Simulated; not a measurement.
# Collinear magnetic orders of Mn2B

Does Mn2B prefer parallel or opposed moments?

Method: LDA; plane-wave spin-polarised DFT, collinear, default PAW files, self-consistent single point.

## Step 1: The starting structure

The structure is tetragonal, space group I4/mcm (No. 140). The conventional cell has a = 5.148 Å, b = 5.148 Å, c = 4.208 Å, α = 90.00°, β = 90.00°, γ = 90.00°. Mn has 4 B at 2.20 Å and 3 Mn at 2.37 to 2.46 Å nearest. Nearest to B lie 2 B at 2.10 Å and 8 Mn at 2.20 Å. Farther neighbours are not listed.

## Step 2: Order 1, typed as ferro ++++

The density is converged from the given moments; the state reached depends on that start.

All moments start parallel, the simplest order.

File input.yaml:

```yaml
crystal:
  lattice:
    - [-2.574, 2.574, 2.104]
    - [2.574, -2.574, 2.104]
    - [2.574, 2.574, -2.104]
  atoms:
    - { symbol: Mn, position: [0.663, 0.163, 0.826], spin: 3.5 }
    - { symbol: Mn, position: [0.163, 0.337, 0.5], spin: 3.5 }
    - { symbol: Mn, position: [0.337, 0.837, 0.174], spin: 3.5 }
    - { symbol: Mn, position: [0.837, 0.663, 0.5], spin: 3.5 }
    - { symbol: B, position: [0.25, 0.25, 0.0] }
    - { symbol: B, position: [0.75, 0.75, 0.0] }
magnetization:
  spin_polarized: true
kpoints:
  mp_grid: { grid: [14, 14, 14] }
hamiltonian:
  xc: lda
scf:
  occupations: { method: fermi_dirac, width: 0.1 }
checkpoint:
  write: ground.run
  compress: false
  write_wavefunctions: false
  write_every: 100000
```

Command:

```
dft run input.yaml --threads 4 --pin off --max-ram 8192MiB --backend cpu --events-out ev --progress --plain --runs-dir out
```

Numbers of over 12 decimals in the logs are rounded to 6 here.

Output:

```text
Engine: dft, x86_64-unknown-linux-gnu
Pseudopotentials: kind: paw
Pseudopotential: Mn, paw, valence charge 15, recommended cutoff 420 eV (normal), Mn.paw
Pseudopotential: B, paw, valence charge 3, recommended cutoff 420 eV (normal), B.paw
Functional definition: SPW92
  exchange = slater_x
  correlation = pw_c
Crystal: 6 atoms, lattice volume = 55.760 Å³
Basis set: ecut = 420 eV, 1079 PW (Γ)
Bands: 48, of which v1, the nominal top of the filled ones, is band 33 counted from 1 (32 counted from 0)
Symmetry: 16 space group operations
Space group: I4/mcm (ITA 140), of the structure as read, at distance tolerance 3.8e-5 Å
Magnetic group: BNS 140.541 (UNI 1201), of the structure as read, at distance tolerance 3.8e-5 Å
k-points: 244 of 2744
Non-local potential: Mn, projectors of the file, l = 0: 3, l = 1: 2, l = 2: 3, l = 3: 1
Non-local potential: B, projectors of the file, l = 0: 2, l = 1: 2, l = 2: 1
PAW form: soft (Blöchl's): semilocal exchange-correlation on the pseudo side does not see the compensation charge
PAW frozen core: Mn, regenerated for the run's functional, and the local potential with it (the file was generated under x = pbe(κ = 0.804, μ = 0.219515), c = pbe(β = 0.066725))
PAW frozen core: B, regenerated for the run's functional, and the local potential with it (the file was generated under x = pbe(κ = 0.804, μ = 0.219515), c = pbe(β = 0.066725))
PAW one-centre angular grid: Mn, 590 points (default); XC on 64 Gauss nodes
PAW one-centre angular grid: B, 110 points (default); XC on 64 Gauss nodes
Initial density: superposition of atomic densities (chi_scale 0.1, normalization cell)
Starting moments: Σ|m| = 14 μB on 4 of 6 sites
Initial wavefunctions: pseudopotential atomic-orbital guess
Functional: x = slater, c = lda
SCF iter   1: F=—  HF=-15679.157148 eV  |F-HF|=—  |Δ(HF+E_count)|=         —  Δρ=3.85e-1 (↑3.85e-1 ↓1.99e-1)  dr2=2.22e1  dr2_m=4.24e1  M=1.307 μB ∫|m|=1.577 μB  β_m=0.30  ethr=3.10e-3  ⟨swp⟩=5.4  Hψ=75203  notcnv=0  defer=137
Mixer restart at iter 1: flushing history
preconditioner: auto → Kerker (q_TF=auto, 2.806 Å⁻¹)  [metal: Δε(μ)=0.002 eV  Ē_g=8.100 eV  σ=0.100 eV  W_gap=0.01  n_scr=16 (ndim 8)  ℏωp=29.0 eV  f_vac=0.000  D(μ)=5.51/eV (n_scr^D=70)]
spin=Collinear: Kerker preconditioning applied to the charge; magnetization (m = ρ↑ − ρ↓) channel mixes plain (no charge-response kernel on spin).
SCF iter   2: F=—  HF=-15666.557624 eV  |F-HF|=—  |Δ(HF+E_count)|=    1.26e1  Δρ=2.06e-1 (↑2.06e-1 ↓1.54e-1)  dr2=2.56e0  dr2_m=1.63e1  M=2.224 μB ∫|m|=2.442 μB  β_m=0.49  ethr=3.10e-3  ⟨swp⟩=3.0  Hψ=50998  notcnv=0  defer=1151
SCF iter   3: F=—  HF=-15666.387972 eV  |F-HF|=—  |Δ(HF+E_count)|=   1.70e-1  Δρ=7.75e-2 (↑7.20e-2 ↓7.75e-2)  dr2=4.82e-2  dr2_m=2.84e0  M=1.516 μB ∫|m|=1.688 μB  β_m=0.72  ethr=3.10e-3  ⟨swp⟩=2.1  Hψ=33015  notcnv=0  defer=1180
SCF iter   4: F=—  HF=-15667.166887 eV  |F-HF|=—  |Δ(HF+E_count)|=   7.79e-1  Δρ=1.79e-2 (↑6.28e-3 ↓1.79e-2)  dr2=2.59e-1  dr2_m=4.55e-2  M=0.288 μB ∫|m|=0.374 μB  β_m=0.86  ethr=7.30e-5  ⟨swp⟩=2.9  Hψ=50441  notcnv=0  defer=1180
SCF iter   5: F=—  HF=-15667.094989 eV  |F-HF|=—  |Δ(HF+E_count)|=   7.19e-2  Δρ=1.58e-2 (↑7.68e-3 ↓1.58e-2)  dr2=2.26e-1  dr2_m=1.13e-2  M=-0.074 μB ∫|m|=0.078 μB  β_m=0.93  ethr=7.30e-5  ⟨swp⟩=2.3  Hψ=47733  notcnv=0  defer=1318
SCF iter   6: F=—  HF=-15667.114514 eV  |F-HF|=—  |Δ(HF+E_count)|=   1.95e-2  Δρ=6.87e-3 (↑6.87e-3 ↓2.68e-3)  dr2=3.83e-2  dr2_m=2.81e-3  M=0.030 μB ∫|m|=0.039 μB  β_m=0.96  ethr=7.30e-5  ⟨swp⟩=2.5  Hψ=41112  notcnv=0  defer=1300
SCF iter   7: F=—  HF=-15667.118412 eV  |F-HF|=—  |Δ(HF+E_count)|=   3.90e-3  Δρ=4.02e-3 (↑4.02e-3 ↓1.70e-3)  dr2=3.27e-3  dr2_m=4.01e-3  M=0.050 μB ∫|m|=0.059 μB  β_m=0.98  ethr=5.81e-5  ⟨swp⟩=2.0  Hψ=33911  notcnv=0  defer=1293
SCF iter   8: F=—  HF=-15667.117653 eV  |F-HF|=—  |Δ(HF+E_count)|=   7.59e-4  Δρ=9.59e-4 (↑9.59e-4 ↓6.33e-4)  dr2=6.39e-5  dr2_m=3.21e-4  M=0.014 μB ∫|m|=0.016 μB  β_m=0.99  ethr=4.96e-6  ⟨swp⟩=1.5  Hψ=28022  notcnv=0  defer=1275
SCF iter   9: F=—  HF=-15667.117605 eV  |F-HF|=—  |Δ(HF+E_count)|=   4.80e-5  Δρ=3.03e-5 (↑3.03e-5 ↓2.73e-5)  dr2=1.85e-6  dr2_m=3.53e-9  M=-0.000 μB ∫|m|=0.000 μB  β_m=1.00  ethr=9.69e-8  ⟨swp⟩=2.2  Hψ=32358  notcnv=0  defer=1275
SCF iter  10: F=—  HF=-15667.117605 eV  |F-HF|=—  |Δ(HF+E_count)|=   3.59e-7  Δρ=1.02e-5 (↑1.02e-5 ↓5.90e-6)  dr2=1.14e-7  dr2_m=3.88e-9  M=-0.000 μB ∫|m|=0.000 μB  β_m=0.95  ethr=2.81e-9  ⟨swp⟩=2.1  Hψ=30677  notcnv=0  defer=1275
SCF iter  11: F=—  HF=-15667.117605 eV  |F-HF|=—  |Δ(HF+E_count)|=   5.82e-9  Δρ=2.94e-6 (↑2.94e-6 ↓1.46e-6)  dr2=6.15e-9  dr2_m=1.15e-9  M=-0.000 μB ∫|m|=0.000 μB  β_m=0.98  ethr=1.72e-10  ⟨swp⟩=2.2  Hψ=32270  notcnv=0  defer=1275
SCF iter  12: F=—  HF=-15667.117605 eV  |F-HF|=—  |Δ(HF+E_count)|=   1.18e-9  Δρ=1.44e-6 (↑1.44e-6 ↓6.67e-7)  dr2=2.03e-9  dr2_m=9.35e-11  M=-0.000 μB ∫|m|=0.000 μB  β_m=0.91  ethr=9.32e-12  ⟨swp⟩=1.9  Hψ=30328  notcnv=0  defer=1275
SCF iter  13: F=-15667.117605 eV  HF=-15667.117605 eV  |F-HF|=1.46e-11  |Δ(HF+E_count)|=  3.97e-10  Δρ=1.14e-7 (↑6.37e-8 ↓1.14e-7)  dr2=1.17e-11  dr2_m=6.83e-13  M=-0.000 μB ∫|m|=0.000 μB  ethr=3.07e-12  ⟨swp⟩=1.6  Hψ=56884  notcnv=0
SCF 1 converged in 13 iterations: F = -15667.117605 eV  dr2 = 1.17e-11
  greatest PAW one-centre occupation: 1.000 electrons in one spin orbital (limit 2), on the Mn atom at site 3 (counted from 0), in its partial waves of l = 0
Symmetry: 4 space group operations
k-points: 428 of 2744 (time reversal used)
Initial density: read from a saved state, or passed on in memory by an earlier SCF of this step, an earlier step, the calling program or the single point that the run made first
Starting moments: Σ|m| = 14 μB on 4 of 6 sites; this step starts from the density that it was given
Initial wavefunctions: those read from a saved state, or passed on in memory by an earlier step or the calling program
iter 1 solved again at ethr=1.00e-12 eV; its pass at ethr=1.52e-6 eV (dr2=1.20e-11 eV) is discarded
SCF iter   1: F=—  HF=-15667.117605 eV  |F-HF|=—  |Δ(HF+E_count)|=         —  Δρ=1.15e-7 (↑6.49e-8 ↓1.15e-7)  dr2=1.21e-11  dr2_m=6.89e-13  M=-0.000 μB ∫|m|=0.000 μB  ethr=1.00e-12  ⟨swp⟩=1.0  Hψ=174245  notcnv=0
preconditioner: auto → Kerker (q_TF=auto, 2.806 Å⁻¹)  [metal: Δε(μ)=0.006 eV  Ē_g=7.499 eV  σ=0.100 eV  W_gap=0.02  n_scr=16 (ndim 8)  ℏωp=29.0 eV  f_vac=0.000  D(μ)=6.37/eV (n_scr^D=70)]
spin=Collinear: Kerker preconditioning applied to the charge; magnetization (m = ρ↑ − ρ↓) channel mixes plain (no charge-response kernel on spin).
SCF iter   2: F=-15667.117605 eV  HF=-15667.117605 eV  |F-HF|=1.49e-10  |Δ(HF+E_count)|=  2.73e-11  Δρ=2.94e-7 (↑2.94e-7 ↓2.40e-7)  dr2=1.55e-10  dr2_m=4.39e-13  M=-0.000 μB ∫|m|=0.000 μB  ethr=1.00e-12  ⟨swp⟩=1.0  Hψ=117282  notcnv=0
SCF 2 converged in 2 iterations: F = -15667.117605 eV  dr2 = 1.55e-10
Symmetry: 8 space group operations
k-points: 428 of 2744
iter 1 solved again at ethr=1.00e-12 eV; its pass at ethr=1.52e-6 eV (dr2=1.20e-11 eV) is discarded
SCF iter   1: F=—  HF=-15667.117605 eV  |F-HF|=—  |Δ(HF+E_count)|=         —  Δρ=1.15e-7 (↑6.49e-8 ↓1.15e-7)  dr2=1.21e-11  dr2_m=6.89e-13  M=-0.000 μB ∫|m|=0.000 μB  ethr=1.00e-12  ⟨swp⟩=1.0  Hψ=173994  notcnv=0
spin=Collinear: Kerker preconditioning applied to the charge; magnetization (m = ρ↑ − ρ↓) channel mixes plain (no charge-response kernel on spin).
SCF iter   2: F=-15667.117605 eV  HF=-15667.117605 eV  |F-HF|=1.47e-10  |Δ(HF+E_count)|=  2.55e-11  Δρ=2.94e-7 (↑2.94e-7 ↓2.40e-7)  dr2=1.55e-10  dr2_m=4.39e-13  M=-0.000 μB ∫|m|=0.000 μB  ethr=1.00e-12  ⟨swp⟩=1.0  Hψ=117404  notcnv=0
SCF 3 converged in 2 iterations: F = -15667.117605 eV  dr2 = 1.55e-10
  greatest PAW one-centre occupation: 1.000 electrons in one spin orbital (limit 2), on the Mn atom at site 2 (counted from 0), in its partial waves of l = 0
WARN: the starting moments were not kept: the SCF closed with an absolute magnetisation of 5.5e-6 μB, where they sum to 14 μB in size (4 sites). That is at most 0.1 of that sum. Measured as dr2_m measures the in/out step, that magnetisation stands 1.1e-11 eV from none, at or under the dr2_threshold of 1.0e-7 eV: it is no larger than a step whose dr2_m would equal this threshold. The system may hold no moment; this SC [...]
SCF converged after 13 iterations
Magnetization: -0.0000 μB (33.0000 up, 33.0000 down)
Absolute magnetization: 0.0000 μB (∫|ρ↑−ρ↓|, with the PAW one-centre terms)
Spin contamination: 0.0000 ħ² per cell (⟨S²⟩ above its minimum at these occupations)
Per-site moments (μB) at R_I (Å): [(-1.2556323204511615e-6, 0.905682), (-1.2556323203128404e-6, 0.905682), (-1.2556323203812193e-6, 0.905682), (-1.2556323205949068e-6, 0.905682), (8.238634373973279e-8, 0.8679), (8.238634367186082e-8, 0.8679)]
Free energy (F): -15667.117605 eV
Harris-Foulkes:  -15667.117605 eV  (|F-HF|=1.46e-11)
Internal energy: -15666.900832 eV  (E = F + TS)
E sigma→0 (E₀):  -15667.009218 eV
Entropy (-TS):   -0.216772 eV (-36.129 meV/atom)
Fermi energy:    18.110524 eV
--- Per-component energies (eV) ---
  E_band       = -695.473264
  E_kinetic    = 1328.448542
  E_local      = -6993.287978  (includes V_loc(G=0)·N_el)
  E_nonlocal   = 984.081017
  E_hartree    = 2915.961836
  E_xc         = -524.741287
  E_vxc        = -669.294597  (∫ρ·V_xc dr)
  E_paw        = -5099.410537  (= ΣΔE_a)
  E_vpaw       = -1177.344196  (= ΣTr[D̂ρ^β])
  E_aug_tail   = -0.000047  (compensation charges beyond the density's cutoff)
  E_ewald      = -8279.579859
  E_core_change = 1.627481  (= ΣΔE_core)
  E_smearing   = -0.216772  (= −TS)
  E_closure    = 0.000000  (closes the sum)
  Σ components = -15667.117605   (vs F -15667.117605, Δ=0.00e0)
```

It took 2.2 min on 4 threads of Intel Xeon Platinum 8259CL at 2.50GHz (Skylake/Cascade Lake), shared host; peak memory 2.4 GiB; 7.1 min of CPU time.

In the SCF lines HF is the Harris–Foulkes energy and dr2 the Hartree energy of the density residual, in eV; the loop may stop once dr2 is under the threshold and the program's other checks hold. Hψ counts applications of the Hamiltonian.

The site moment vanishes on all atoms.

The run ends non-magnetic by the rule used here (no moment over 0.15 μB; the largest is 0.000).

## Step 3: Order 2, typed as antiferro ++−−

Opposed moments come next; the k mesh has the same density, so that energies compare.

input.yaml, the sections that differ from step 2:

```yaml
crystal:
  lattice:
    - [-2.574, 2.574, 2.104]
    - [2.574, -2.574, 2.104]
    - [2.574, 2.574, -2.104]
  atoms:
    - { symbol: Mn, position: [0.663, 0.163, 0.826], spin: 3.5 }
    - { symbol: Mn, position: [0.163, 0.337, 0.5], spin: 3.5 }
    - { symbol: Mn, position: [0.337, 0.837, 0.174], spin: -3.5 }
    - { symbol: Mn, position: [0.837, 0.663, 0.5], spin: -3.5 }
    - { symbol: B, position: [0.25, 0.25, 0.0] }
    - { symbol: B, position: [0.75, 0.75, 0.0] }
# magnetization, kpoints, hamiltonian, scf, checkpoint: as in step 2
```

Output:

```text
[...]
Crystal: 6 atoms, lattice volume = 55.760 Å³
Basis set: ecut = 420 eV, 1079 PW (Γ)
Bands: 48, of which v1, the nominal top of the filled ones, is band 33 counted from 1 (32 counted from 0)
Symmetry: 4 space group operations
[...]
k-points: 428 of 2744 (time reversal used)
[...]
Starting moments: Σ|m| = 14 μB on 4 of 6 sites
Starting magnetic order: antiferromagnet; an inversion exchanges its spin sublattices: spin-degenerate at every k-point
[...]
SCF iter   1: F=—  HF=-15678.346616 eV  |F-HF|=—  |Δ(HF+E_count)|=         —  Δρ=2.78e-1 (↑2.78e-1 ↓2.78e-1)  dr2=2.20e1  dr2_m=3.40e1  M=-0.000 μB ∫|m|=2.788 μB  β_m=0.30  ethr=3.10e-3  ⟨swp⟩=4.7  Hψ=129962  notcnv=0  defer=1124
[...]
SCF iter  14: F=-15667.123475 eV  HF=-15667.123475 eV  |F-HF|=8.37e-11  |Δ(HF+E_count)|=  5.04e-10  Δρ=3.21e-7 (↑1.98e-7 ↓3.21e-7)  dr2=9.69e-11  dr2_m=1.21e-11  M=-0.000 μB ∫|m|=2.384 μB  ethr=4.29e-12  ⟨swp⟩=1.5  Hψ=111251  notcnv=0
SCF 1 converged in 14 iterations: F = -15667.123475 eV  dr2 = 9.69e-11
[...]
Symmetry: 2 space group operations
k-points: 744 of 2744 (time reversal used)
[...]
SCF iter   2: F=-15667.123475 eV  HF=-15667.123475 eV  |F-HF|=1.90e-8  |Δ(HF+E_count)|=  8.22e-10  Δρ=2.82e-6 (↑2.82e-6 ↓2.73e-6)  dr2=1.99e-8  dr2_m=7.79e-12  M=0.000 μB ∫|m|=2.384 μB  ethr=1.00e-12  ⟨swp⟩=1.0  Hψ=236715  notcnv=0
SCF 2 converged in 2 iterations: F = -15667.123475 eV  dr2 = 1.99e-8
[...]
SCF converged after 14 iterations
Magnetization: -0.0000 μB (33.0000 up, 33.0000 down)
Absolute magnetization: 2.3844 μB (∫|ρ↑−ρ↓|, with the PAW one-centre terms)
[...]
Per-site moments (μB) at R_I (Å): [(0.539282, 0.905682), (0.539282, 0.905682), (-0.539282, 0.905682), (-0.539282, 0.905682), (3.5356442329163953e-9, 0.8679), (3.5356441710314187e-9, 0.8679)]
Free energy (F): -15667.123475 eV
[...]
Internal energy: -15666.926956 eV  (E = F + TS)
E sigma→0 (E₀):  -15667.025216 eV
Entropy (-TS):   -0.196520 eV (-32.753 meV/atom)
Fermi energy:    18.121788 eV
[...]
```

Wall time 3.8 min (4 threads); peak memory 2.8 GiB; 13 min of CPU time.

Site moment by atom:

| atom | site moment (μB) |
| --- | --- |
| Mn1 | 0.539 |
| Mn2 | 0.539 |
| Mn3 | -0.539 |
| Mn4 | -0.539 |
| B5 | 0.000 |
| B6 | 0.000 |

The run ends antiferromagnetic, with moments up to 0.539 μB, 0.978 meV an atom below the first run in free energy.

## Step 4: Order 3, typed as antiferro +−+−

input.yaml, the sections that differ from step 3:

```yaml
crystal:
  lattice:
    - [-2.574, 2.574, 2.104]
    - [2.574, -2.574, 2.104]
    - [2.574, 2.574, -2.104]
  atoms:
    - { symbol: Mn, position: [0.663, 0.163, 0.826], spin: 3.5 }
    - { symbol: Mn, position: [0.163, 0.337, 0.5], spin: -3.5 }
    - { symbol: Mn, position: [0.337, 0.837, 0.174], spin: 3.5 }
    - { symbol: Mn, position: [0.837, 0.663, 0.5], spin: -3.5 }
    - { symbol: B, position: [0.25, 0.25, 0.0] }
    - { symbol: B, position: [0.75, 0.75, 0.0] }
# magnetization, kpoints, hamiltonian, scf, checkpoint: as in step 3
```

Output:

```text
Engine: dft, x86_64-unknown-linux-gnu
Pseudopotentials: kind: paw
Pseudopotential: Mn, paw, valence charge 15, recommended cutoff 420 eV (normal), Mn.paw
Pseudopotential: B, paw, valence charge 3, recommended cutoff 420 eV (normal), B.paw
Functional definition: SPW92
  exchange = slater_x
  correlation = pw_c
Crystal: 6 atoms, lattice volume = 55.760 Å³
Basis set: ecut = 420 eV, 1079 PW (Γ)
Bands: 48, of which v1, the nominal top of the filled ones, is band 33 counted from 1 (32 counted from 0)
Symmetry: 8 space group operations
[...]
Starting moments: Σ|m| = 14 μB on 4 of 6 sites; this step starts from the density that it was given
[...]
spin=Collinear: Kerker preconditioning applied to the charge; magnetization (m = ρ↑ − ρ↓) channel mixes plain (no charge-response kernel on spin).
[...]
SCF 2 converged in 4 iterations: F = -15667.117605 eV  dr2 = 9.02e-11
WARN: the run takes no state from an SCF along what the orbitals of the run's state read of its open shells (or to have them read: on a GPU, or by another smearing), with 4 of the crystal's symmetry operations given up: the memory left no room for the minimisation of its SCF, so that no field was tried
```

Elapsed: 5 min, on 4 threads; peak memory 2.4 GiB.

The run was cut off at the time limit after its SCF loop had closed; no result of it is taken.

(Part 1 of 2 ends here.)

[Logs and program files are shortened in this print: banners, set-up blocks, solver, clock and traceback lines can be left out without a mark of their own.]

[Logs are printed without paths, hosts, clocks, repeated set-up lines and the standing remarks that a program may print on its own settings, such as how far it seeks lower states.]

[Hosts, paths, dates, database ids (printed as entryN), source tags and the programs' standing remarks are cut or masked in the printed files.]

[Where a cell is said to come from a database of computed structures, the database is the Materials Project.]
